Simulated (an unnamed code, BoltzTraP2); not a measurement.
**Band extrema and thermoelectric coefficients of MgS**

How do electrons and holes move in MgS? Find the band edges, their curvature and the transport coefficients against doping.

Program: the unnamed code. Level of theory: DFT PBEsol, scalar-relativistic, plane waves, PAW. Results are calculated unless marked as measured.

## (1) Starting point

Symmetry: F-43m, No. 216, cubic system. Conventional cell: a = 5.666 Å, b = 5.666 Å, c = 5.666 Å, α = 90.00°, β = 90.00°, γ = 90.00°. Nearest to Mg lie 4 S at 2.45 Å. Nearest to S lie 4 Mg at 2.45 Å. Farther neighbours and most contacts between anions are not listed.

## (2) A first look on a coarse mesh

A cheap first run: it tells metal from semiconductor and sets the mesh and the occupations of what follows.

input.yaml reads:

```yaml
crystal:
  lattice:
    - [0.0, 2.83312, 2.83312]
    - [2.83312, 0.0, 2.83312]
    - [2.83312, 2.83312, 0.0]
  atoms:
    - { symbol: Mg, position: [0.0, 0.0, 0.0] }
    - { symbol: S, position: [0.25, 0.25, 0.25] }
kpoints:
  mp_grid: { grid: [6, 6, 6] }
hamiltonian:
  xc: pbesol
scf:
  occupations: { method: gaussian, width: 0.1 }
output:
  forces: true
  stress: true
  eigenvalues: true
```

Launch:

```bash
$ dft run input.yaml --threads 2 --pin off --max-ram 5120MiB --backend cpu --events-out ev --progress --plain --runs-dir out
```

Numbers of over 12 decimals in the logs are rounded to 6 here.

What it wrote:

```text
Engine: dft, aarch64-unknown-linux-gnu
Pseudopotentials: kind: paw
Pseudopotential: Mg, paw, valence charge 10, recommended cutoff 420 eV (normal), Mg.paw
Pseudopotential: S, paw, valence charge 6, recommended cutoff 420 eV (normal), S.paw
Functional definition: PBEsol
  exchange = pbesol_x
  correlation = pbesol_c
Crystal: 2 atoms, lattice volume = 45.480 Å³
Basis set: ecut = 420 eV, 893 PW (Γ), exchange–correlation on 54×54×54 points (8 copies of the dense FFT grid, shifted against one another)
Bands: 12, of which v1, the nominal top of the filled ones, is band 8 counted from 1 (7 counted from 0)
Symmetry: 24 space group operations
Space group: F-43m (ITA 216), of the structure as read, at distance tolerance 3.6e-5 Å
k-points: 16 of 216 (time reversal used)
Non-local potential: Mg, projectors of the file, l = 0: 3, l = 1: 2, l = 2: 1
Non-local potential: S, projectors of the file, l = 0: 2, l = 1: 2, l = 2: 2
PAW form: soft (Blöchl's): semilocal exchange-correlation on the pseudo side does not see the compensation charge
PAW frozen core: Mg, regenerated for the run's functional, and the local potential with it (the file was generated under x = pbe(κ = 0.804, μ = 0.219515), c = pbe(β = 0.066725))
PAW frozen core: S, regenerated for the run's functional, and the local potential with it (the file was generated under x = pbe(κ = 0.804, μ = 0.219515), c = pbe(β = 0.066725))
PAW one-centre angular grid: Mg, 110 points (default); XC on 64 Gauss nodes
PAW one-centre angular grid: S, 110 points (default); XC on 64 Gauss nodes
Initial density: superposition of atomic densities (neutral atoms: chi_scale 0, normalization atom), corrected by the library's trained network
Initial wavefunctions: pseudopotential atomic-orbital guess
Functional: x = pbesol(κ = 0.804, μ = 0.123457), c = pbesol(β = 0.046)
SCF iter   1: F=—  HF=-2799.764002 eV  |F-HF|=—  |Δ(HF+E_count)|=         —  Δρ=3.13e-3  dr2=7.30e-3  ethr=1.77e-3  ⟨swp⟩=5.9  Hψ=1158  notcnv=0
preconditioner: auto → none  [insulator: Δε(μ)=3.238 eV  Ē_g=10.990 eV  σ=0.100 eV  W_gap=1.00  n_scr=14 (ndim 8)  ℏωp=15.6 eV  f_vac=0.016  D(μ)=0.00/eV (n_scr^D=0)  ε∞_Penn≈3.0]
SCF iter   2: F=—  HF=-2799.760928 eV  |F-HF|=—  |Δ(HF+E_count)|=   3.07e-3  Δρ=9.28e-4  dr2=2.43e-4  ethr=4.56e-5  ⟨swp⟩=2.1  Hψ=378  notcnv=0
SCF iter   3: F=—  HF=-2799.760925 eV  |F-HF|=—  |Δ(HF+E_count)|=   2.92e-6  Δρ=3.24e-4  dr2=3.39e-5  ethr=1.52e-6  ⟨swp⟩=2.1  Hψ=247  notcnv=0
SCF iter   4: F=—  HF=-2799.760940 eV  |F-HF|=—  |Δ(HF+E_count)|=   1.42e-5  Δρ=5.78e-5  dr2=8.31e-7  ethr=2.12e-7  ⟨swp⟩=2.1  Hψ=236  notcnv=0
iter 5 did not close the SCF: its close was put off for the readings that it lacked (scf_convergence_deferred on its scf_iter line)
SCF iter   5: F=-2799.760940 eV  HF=-2799.760940 eV  |F-HF|=8.18e-9  |Δ(HF+E_count)|=   8.40e-7  Δρ=5.25e-6  dr2=9.06e-9  ethr=5.19e-9  ⟨swp⟩=2.0  Hψ=235  notcnv=0
SCF iter   6: F=-2799.760940 eV  HF=-2799.760940 eV  |F-HF|=2.48e-10  |Δ(HF+E_count)|=   1.14e-8  Δρ=1.19e-6  dr2=7.50e-10  ethr=5.66e-11  ⟨swp⟩=2.0  Hψ=638  notcnv=0
SCF 1 converged in 6 iterations: F = -2799.760940 eV  dr2 = 7.50e-10
  greatest PAW one-centre occupation: 1.000 electrons in one spin orbital (limit 2), on the Mg atom at site 0 (counted from 0), in its partial waves of l = 0
SCF converged after 6 iterations
Free energy (F): -2799.760940 eV
Harris-Foulkes:  -2799.760940 eV  (|F-HF|=2.48e-10)
Internal energy: -2799.760940 eV  (E = F + TS)
E sigma→0 (E₀):  -2799.760940 eV
Fermi energy:    4.690720 eV
--- Per-component energies (eV) ---
  E_band       = -369.565922
  E_kinetic    = 183.606281
  E_local      = -1884.402094  (includes V_loc(G=0)·N_el)
  E_nonlocal   = 124.434119
  E_hartree    = 681.938603
  E_xc         = -125.477052
  E_vxc        = -125.453323  (∫ρ·V_xc dr)
  E_paw        = -865.399444  (= ΣΔE_a)
  E_vpaw       = -31.628011  (= ΣTr[D̂ρ^β])
  E_aug_tail   = -0.000003  (compensation charges beyond the density's cutoff)
  E_ewald      = -914.582163
  E_core_change = 0.120812  (= ΣΔE_core)
  E_smearing   = -0.000000  (= −TS)
  E_closure    = 0.000000  (closes the sum)
  Σ components = -2799.760940   (vs F -2799.760940, Δ=0.00e0)
--- Forces (eV/Å), atoms counted from 1 ---
  atom   1  Mg     0.00000000    -0.00000000     0.00000000
  atom   2  S     -0.00000000     0.00000000     0.00000000
  max |Σ_I F_I| component: 1.76e-16 eV/Å
--- Stress (GPa, compression-positive) ---
       -0.430321       0.000000      -0.000000
       -0.000000      -0.430321       0.000000
       -0.000000       0.000000      -0.430321
  P = ⅓ Tr σ = -0.4303 GPa (-4.303 kbar)
--- Band table (eV; the first three rows and the last of 16) ---
  k-point 0: bands = [... 4 lower, -8.2138, 3.0479, 3.0479, 3.0479, 6.3302, 10.8825, 10.8825, 10.8825]
  k-point 1: bands = [... 4 lower, -8.0599, 1.9549, 2.9576, 2.9576, 7.3492, 10.6235, 11.1339, 11.1339]
  k-point 2: bands = [... 4 lower, -7.7159, 0.4896, 2.7939, 2.7939, 8.0464, 10.8508, 10.8508, 11.0578]
  k-point 15: bands = [... 4 lower, -7.2897, 0.5155, 1.4705, 1.7685, 7.8681, 9.7764, 12.2954, 12.3134]
```

Wall time 0.6 s (2 threads of Arm Neoverse V1, shared host); peak memory 0.26 GiB.

This step gave:

```yaml
free_energy: -2799.7609 eV
pressure: -0.4303 GPa
energy_per_atom: -1399.8805 eV
volume_per_atom: 22.74 Å³
vbm_k: 0, 0, 0
cbm_k: 0, 0, 0
gap_on_the_ground_state_mesh: 3.282 eV
direct_gap_on_the_ground_state_mesh: 3.282 eV
```

The cell starts near rest (-0.4 GPa), and the mesh shows a gap of 3.28 eV.

## (3) Relaxation

Band edges move by tens of meV for each per cent of volume, so cell and ions are relaxed before anything is read from the bands.

input.yaml, the sections that differ from step 2:

```yaml
kpoints:
  mp_grid: { grid: [8, 8, 8] }
scf:
  occupations: { method: gaussian, width: 0.02 }
relax:
  adjacent_minimum: "off"
  f_tol: 0.005
  max_steps: 80
  cell: { stress_tol: 0.05 }
# crystal, hamiltonian, output: as in step 2
```

What it wrote:

```text
[...]
Crystal: 2 atoms, lattice volume = 45.480 Å³
Basis set: ecut = 420 eV, 893 PW (Γ), exchange–correlation on 54×54×54 points (8 copies of the dense FFT grid, shifted against one another)
Bands: 12, of which v1, the nominal top of the filled ones, is band 8 counted from 1 (7 counted from 0)
Symmetry: 24 space group operations
[...]
k-points: 29 of 512 (time reversal used)
[...]
SCF iter   1: F=—  HF=-2799.764679 eV  |F-HF|=—  |Δ(HF+E_count)|=         —  Δρ=3.23e-3  dr2=7.80e-3  ethr=1.77e-3  ⟨swp⟩=6.8  Hψ=2279  notcnv=0
[...]
SCF iter   6: F=-2799.761519 eV  HF=-2799.761519 eV  |F-HF|=2.60e-10  |Δ(HF+E_count)|=   1.15e-8  Δρ=1.06e-6  dr2=3.88e-10  ethr=5.05e-11  ⟨swp⟩=2.0  Hψ=1145  notcnv=0
SCF 1 converged in 6 iterations: F = -2799.761519 eV  dr2 = 3.88e-10
[...]
relax step   1: F+E_penalty+E_count = -2799.76151856 eV  Δ(F+E_penalty+E_count) = +0.000e0 eV  max|allowed force component| = 1.203e-16 eV/Å  Δτ_max = 0.0000 Å  P = -0.434 GPa  Ω = 45.480 Å³  (6 SCF iters, dr2 threshold 1.00e-7 eV, accepted)
Crystal: 2 atoms, lattice volume = 45.244 Å³
[...]
iter 1 solved again at ethr=1.67e-7 eV; its pass at ethr=3.10e-3 eV (dr2=2.68e-5 eV) is discarded
[...]
SCF iter   4: F=-2799.761948 eV  HF=-2799.761948 eV  |F-HF|=4.57e-9  |Δ(HF+E_count)|=   4.35e-9  Δρ=5.37e-6  dr2=9.29e-9  ethr=1.25e-9  ⟨swp⟩=5.1  Hψ=1479  notcnv=0
SCF 2 converged in 4 iterations: F = -2799.761948 eV  dr2 = 9.29e-9
relax step   2: F+E_penalty+E_count = -2799.76194819 eV  Δ(F+E_penalty+E_count) = -4.296e-4 eV  max|allowed force component| = 7.980e-17 eV/Å  Δτ_max = 0.0000 Å  P = -0.139 GPa  Ω = 45.244 Å³  energy of the carried Pulay correction = +5.653e-6 eV  (4 SCF iters, dr2 threshold 2.00e-7 eV, accepted)
Crystal: 2 atoms, lattice volume = 45.133 Å³
[...]
SCF iter   4: F=-2799.761999 eV  HF=-2799.761999 eV  |F-HF|=8.97e-10  |Δ(HF+E_count)|=   4.34e-9  Δρ=2.56e-6  dr2=2.24e-9  ethr=3.03e-10  ⟨swp⟩=4.1  Hψ=1047  notcnv=0
SCF 3 converged in 4 iterations: F = -2799.761999 eV  dr2 = 2.24e-9
relax step   3: F+E_penalty+E_count = -2799.76199867 eV  Δ(F+E_penalty+E_count) = -5.047e-5 eV  max|allowed force component| = 6.997e-17 eV/Å  Δτ_max = 0.0000 Å  P = +0.002 GPa  Ω = 45.133 Å³  energy of the carried Pulay correction = +8.315e-6 eV  (4 SCF iters, dr2 threshold 4.85e-8 eV, accepted)
[...]
SCF iter   1: F=—  HF=-2799.761985 eV  |F-HF|=—  |Δ(HF+E_count)|=         —  Δρ=6.22e-6  dr2=8.73e-9  ethr=5.41e-6  ⟨swp⟩=2.4  Hψ=2943  notcnv=0
eigensolver tolerance schedule: the retry pair's looser diagonalisation over-reported the residual by 99224.92 of it (diagonalisation noise at an unbounded share of the residual, at the tolerance the schedule requests for it); recorded, not acted on — ethr = c·dr2/N_el stays at c = 1.0e-1
[...]
SCF iter   2: F=—  HF=-2799.761992 eV  |F-HF|=—  |Δ(HF+E_count)|=   6.70e-6  Δρ=2.17e-6  dr2=1.14e-9  ethr=5.45e-11  ⟨swp⟩=4.0  Hψ=846  notcnv=0
[...]
SCF iter   5: F=-2799.761992 eV  HF=-2799.761992 eV  |F-HF|=0.00e0  |Δ(HF+E_count)|=  5.00e-12  Δρ=7.72e-8  dr2=1.72e-12  ethr=1.00e-12  ⟨swp⟩=6.0  Hψ=1385  notcnv=0
SCF 4 converged in 5 iterations: F = -2799.761992 eV  dr2 = 1.72e-12
relax step   4: F+E_penalty+E_count = -2799.76199166 eV  Δ(F+E_penalty+E_count) = +7.007e-6 eV  max|allowed force component| = 7.864e-17 eV/Å  Δτ_max = 0.0000 Å  P = +0.001 GPa  Ω = 45.133 Å³  stress off target by 1.42e-3 GPa  SCF on the basis re-selected at this cell (its energy is not comparable with the rows above)  (5 SCF iters)
basis re-selected at this cell: Δ(F+E_penalty+E_count) = +7.007e-6 eV, ΔP = -0.000 GPa vs the last step (what re-selecting the basis moved, of the pressure what is left beyond the Pulay correction that the steps carried, after the strain that the cell walked since its last selection, with what the two solves' SCF thresholds leave and, on support functions, any second-order correction that the steps lacked; it is no m [...]
SCF converged after 5 iterations
Free energy (F): -2799.761992 eV
[...]
Internal energy: -2799.761992 eV  (E = F + TS)
E sigma→0 (E₀):  -2799.761992 eV
Fermi energy:    4.770624 eV
[...]
--- Stress (GPa, compression-positive) ---
        0.001423      -0.000000      -0.000000
       -0.000000       0.001423       0.000000
       -0.000000       0.000000       0.001423
  P = ⅓ Tr σ = 0.0014 GPa (0.014 kbar)
--- Band table (eV; the first three rows and the last of 29) ---
  k-point 0: bands = [... 4 lower, -8.1765, 3.1107, 3.1107, 3.1107, 6.4304, 10.9645, 10.9645, 10.9645]
  k-point 1: bands = [... 4 lower, -8.0863, 2.4074, 3.0567, 3.0567, 7.1066, 10.7735, 11.1429, 11.1429]
  k-point 2: bands = [... 4 lower, -7.8525, 1.2125, 2.9348, 2.9348, 7.9680, 10.7989, 11.1725, 11.1725]
  k-point 28: bands = [... 4 lower, -7.2344, 0.7806, 1.2295, 1.7478, 8.4929, 10.9984, 11.1582, 11.5370]
--- Relaxed structure (3 steps of the walk, 3 accepted, 1 SCFs on fresh bases) ---
  F+E_penalty+E_count = -2799.76199166 eV   max|allowed force component| = 7.864e-17 eV/Å   (the final SCF, on the basis selected at the relaxed cell)
  cell:  # Å, volume = 45.1333 Å³
    - [0, 2.825892, 2.825892]
    - [2.825892, 0, 2.825892]
    - [2.825892, 2.825892, 0]
  atoms:
    - { symbol: Mg, position: [0, 0, 0] }
    - { symbol: S, position: [0.25, 0.25, 0.25] }
```

Run time: 3.8 s. Hardware: 2 threads; peak memory 0.3 GiB.

Step by step:

```csv
step,energy less that of the first step (eV),largest force component (eV/Å),pressure (GPa),volume (Å³)
1,0.0000,0.0000,-0.43,45.48
2,-0.0004,0.0000,-0.14,45.24
3,-0.0005,0.0000,0.00,45.13
4*,-0.0005,0.0000,0.00,45.13
```

Relaxation steps marked * repeat the geometry before them on a plane-wave basis chosen anew for their cell, so energy and pressure can jump there.

Forces are held to the 24 operations that the run works with; a distortion that breaks them can't arise in this run.

```csv
"conventional cell, symmetrised",before,after,change
a (Å),5.666,5.652,-0.3 %
b (Å),5.666,5.652,-0.3 %
c (Å),5.666,5.652,-0.3 %
volume (Å³/atom),22.74,22.57,-0.8 %
```

Final coordinates:

```xyz
2
Lattice="0.0000 2.8259 2.8259 2.8259 0.0000 2.8259 2.8259 2.8259 0.0000" Properties=species:S:1:pos:R:3 pbc="T T T"
Mg    0.0000    0.0000    0.0000
S     1.4129    1.4129    1.4129
```

This step gave:

```
free energy                         : -2799.7620 eV
pressure                            : 0.001423 GPa
energy per atom                     : -1399.8810 eV
volume per atom                     : 22.57 Å³
gap on the ground-state mesh        : 3.320 eV
direct gap on the ground-state mesh : 3.320 eV
```

The relaxation ends with a pressure of 0.00 GPa.

## (4) Tight relaxation

The runs that follow take small differences, which need a base closer to rest than an ordinary relaxation gives.

input.yaml, the sections that differ from step 3:

```yaml
crystal:
  lattice:
    - [0.0, 2.825892051, 2.825892051]
    - [2.825892051, 0.0, 2.825892051]
    - [2.825892051, 2.825892051, 0.0]
  atoms:
    - { symbol: Mg, position: [0.0, 0.0, 0.0] }
    - { symbol: S, position: [0.25, 0.25, 0.25] }
scf:
  occupations: { method: fixed }
relax:
  adjacent_minimum: "off"
  f_tol: 0.001
  max_steps: 60
  cell: { stress_tol: 0.01 }
# kpoints, hamiltonian, output: as in step 3
```

What it wrote:

```text
[...]
Crystal: 2 atoms, lattice volume = 45.133 Å³
Basis set: ecut = 420 eV, 893 PW (Γ), exchange–correlation on 54×54×54 points (8 copies of the dense FFT grid, shifted against one another)
Bands: 12, of which v1, the nominal top of the filled ones, is band 8 counted from 1 (7 counted from 0)
Symmetry: 24 space group operations
[...]
k-points: 29 of 512 (time reversal used)
[...]
k-point 28: bands = [... 4 lower, -7.2344, 0.7806, 1.2295, 1.7478, 8.4929, 10.9984, 11.1582, 11.5370]
--- Relaxed structure (1 steps of the walk, 1 accepted, 1 SCFs on fresh bases) ---
[...]
cell:  # Å, volume = 45.1333 Å³
    - [0.0, 2.825892051, 2.825892051]
    - [2.825892051, 0.0, 2.825892051]
    - [2.825892051, 2.825892051, 0.0]
  atoms:
    - { symbol: Mg, position: [0.0, 0.0, 0.0] }
    - { symbol: S, position: [0.25, 0.25, 0.25] }
[key lines of the parts left out:]
SCF converged after 6 iterations
Free energy (F): -2799.761992 eV
Fermi energy:    3.110749 eV
P = ⅓ Tr σ = 0.0014 GPa (0.014 kbar)
```

It took 2.1 s on 2 threads; peak memory 0.29 GiB; 3.9 s of CPU time.

Little changed from the start: no atom moved by 0.005 Å and no cell edge by 0.1 %.

Numbers from this step:

```
pressure : 0.001421 GPa
```

## (5) Bands over the whole zone

A mesh of 20×20×20 points at fixed density shows where the extrema lie and feeds the interpolation.

input.yaml, the sections that differ from step 4:

```yaml
kpoints:
  mp_grid: { grid: [8, 8, 8] }
  band_path:
    path:
      - [[0.0, 0.0, 0.0], [-0.5, -0.5, 0.0], [-0.375, -0.375, 0.25]]
      - [[-0.375, 0.0, 0.375], [0.0, 0.0, 0.0], [0.0, 0.0, 0.5], [-0.5, -0.25, 0.25], [-0.5, -0.5, 0.0]]
    npoints: 8
scf:
  occupations: { method: gaussian, width: 0.01 }
  n_extra_bands: 8
output:
  eigenvalues: true
  boltztrap: { nscf_kmesh: [20, 20, 20] }
checkpoint:
  read: start.run
  write: ck
  compress: false
  write_wavefunctions: false
  write_every: 100000
# crystal, hamiltonian: as in step 4
# relax: removed
```

What it wrote:

```text
Warning: checkpoint.read: basis.xc_grid differs: saved 2, current 1 (points along each axis for each point of the dense box; where the key is left out runs that use forces, runs that use the stress, dielectric runs by a finite field, finite-displacement phonons, runs of phonons.displacement_patterns under a GGA or a meta-GGA, phonons by method: dfpt, dielectric runs by the response, runs on support functions, runs on [...]
[...]
Crystal: 2 atoms, lattice volume = 45.133 Å³
Basis set: ecut = 420 eV, 893 PW (Γ)
Bands: 16, of which v1, the nominal top of the filled ones, is band 8 counted from 1 (7 counted from 0)
Symmetry: 24 space group operations
[...]
k-points: 29 of 512 (time reversal used)
[...]
SCF iter   3: F=-2799.762010 eV  HF=-2799.762010 eV  |F-HF|=1.99e-10  |Δ(HF+E_count)|=  2.59e-10  Δρ=1.23e-6  dr2=3.78e-10  ethr=3.96e-12  ⟨swp⟩=1.0  Hψ=1118  notcnv=0
SCF 1 converged in 3 iterations: F = -2799.762010 eV  dr2 = 3.78e-10
[...]
NSCF: frozen V_eff on 50 k-points
[...]
SCF converged after 3 iterations
Free energy (F): -2799.762010 eV
[...]
Internal energy: -2799.762010 eV  (E = F + TS)
E sigma→0 (E₀):  -2799.762010 eV
Fermi energy:    4.770574 eV
[...]
--- Band table (eV; the first three rows and the last of 29) ---
  k-point 0: bands = [... 4 lower, -8.1765, 3.1107, 3.1107, 3.1107, 6.4304, 10.9645, 10.9645, 10.9645, ... 4 higher]
  k-point 1: bands = [... 4 lower, -8.0863, 2.4074, 3.0567, 3.0567, 7.1066, 10.7735, 11.1429, 11.1429, ... 4 higher]
  k-point 2: bands = [... 4 lower, -7.8525, 1.2125, 2.9348, 2.9348, 7.9680, 10.7989, 11.1725, 11.1725, ... 4 higher]
  k-point 28: bands = [... 4 lower, -7.2344, 0.7806, 1.2295, 1.7478, 8.4929, 10.9984, 11.1582, 11.5370, ... 4 higher]
```

Wall time 6.9 s (2 threads); peak memory 0.32 GiB.

Electronic bands along the path, in eV, zero at the Fermi level of the run; v1 is the highest filled band, c1 the lowest empty one:

```csv
point,v3,v2,v1,c1,c2,c3,c4
Γ,-1.66,-1.66,-1.66,1.66,6.19,6.19,6.19
halfway,-3.44,-2.24,-2.24,3.36,4.76,6.63,7.73
X,-4.53,-2.71,-2.71,2.04,3.88,9.41,10.55
halfway,-4.43,-3.03,-2.65,2.37,4.26,8.84,9.61
U,-4.19,-3.58,-2.49,3.02,5.22,7.83,8.40
jump to K,-4.19,-3.58,-2.49,3.02,5.22,7.83,8.40
halfway,-3.73,-2.53,-1.82,4.07,5.50,5.97,6.81
Γ,-1.66,-1.66,-1.66,1.66,6.19,6.19,6.19
halfway,-3.56,-1.84,-1.84,3.20,6.03,6.40,6.40
L,-4.86,-1.99,-1.99,3.35,5.86,5.86,6.79
halfway,-4.50,-2.98,-2.32,4.26,4.72,6.99,7.08
W,-3.99,-3.54,-3.02,3.72,6.23,6.39,6.77
halfway,-4.34,-3.05,-2.88,2.73,4.59,8.29,8.42
X,-4.53,-2.71,-2.71,2.04,3.88,9.41,10.55
```

The electronic bands as a text plot (rows in eV, shown from -4.9 to 6.2 only):

```
    6.0 |++                   +++  ++++++++++  ++++++    + +
    5.5 |  ++              +++  +++               ++    +   +
    5.0 |    +           ++   ++                    +  +
    4.6 |     ++++      +     ++                     ++      +
    4.1 |         +++ ++    ++  +                    +++      +++
    3.7 |            +     +                      +++   ++++
    3.2 |    +++++        +      ++         ++++++          +
    2.7 |  ++           ++         ++      +                 +
    2.3 |         +++ ++                 ++                   +++
    1.8 |++          +               ++++
    1.4 |
    0.9 |
    0.4 |
    0.0 |
   -0.5 |
   -0.9 |
   -1.4 |
   -1.9 |*****                ***********************
   -2.3 |  ** ****       *****  ***      **         ****
   -2.8 |    *    *******     **   **      *         ** ** ******
   -3.2 |     **       ***  **   **                    *  * **
   -3.7 |       **        **    *           *           ****
   -4.2 |         *     ********             **        *******
   -4.6 |          *****                       ********       ***
         Γ           X  U|K            Γ         L        W     X
```

On this path the gap is direct, 3.32 eV, with the valence top at Γ and the conduction bottom at Γ.

(Part 1 of 2 ends here.)

[Launcher and loader lines and one remark on files are left out of these logs.]

[Logs are printed without paths, hosts, clocks, repeated set-up lines and the standing remarks that a program may print on its own settings, such as how far it seeks lower states.]

[Hosts, paths, dates, database ids (printed as entryN), source tags and the programs' standing remarks are cut or masked in the printed files.]
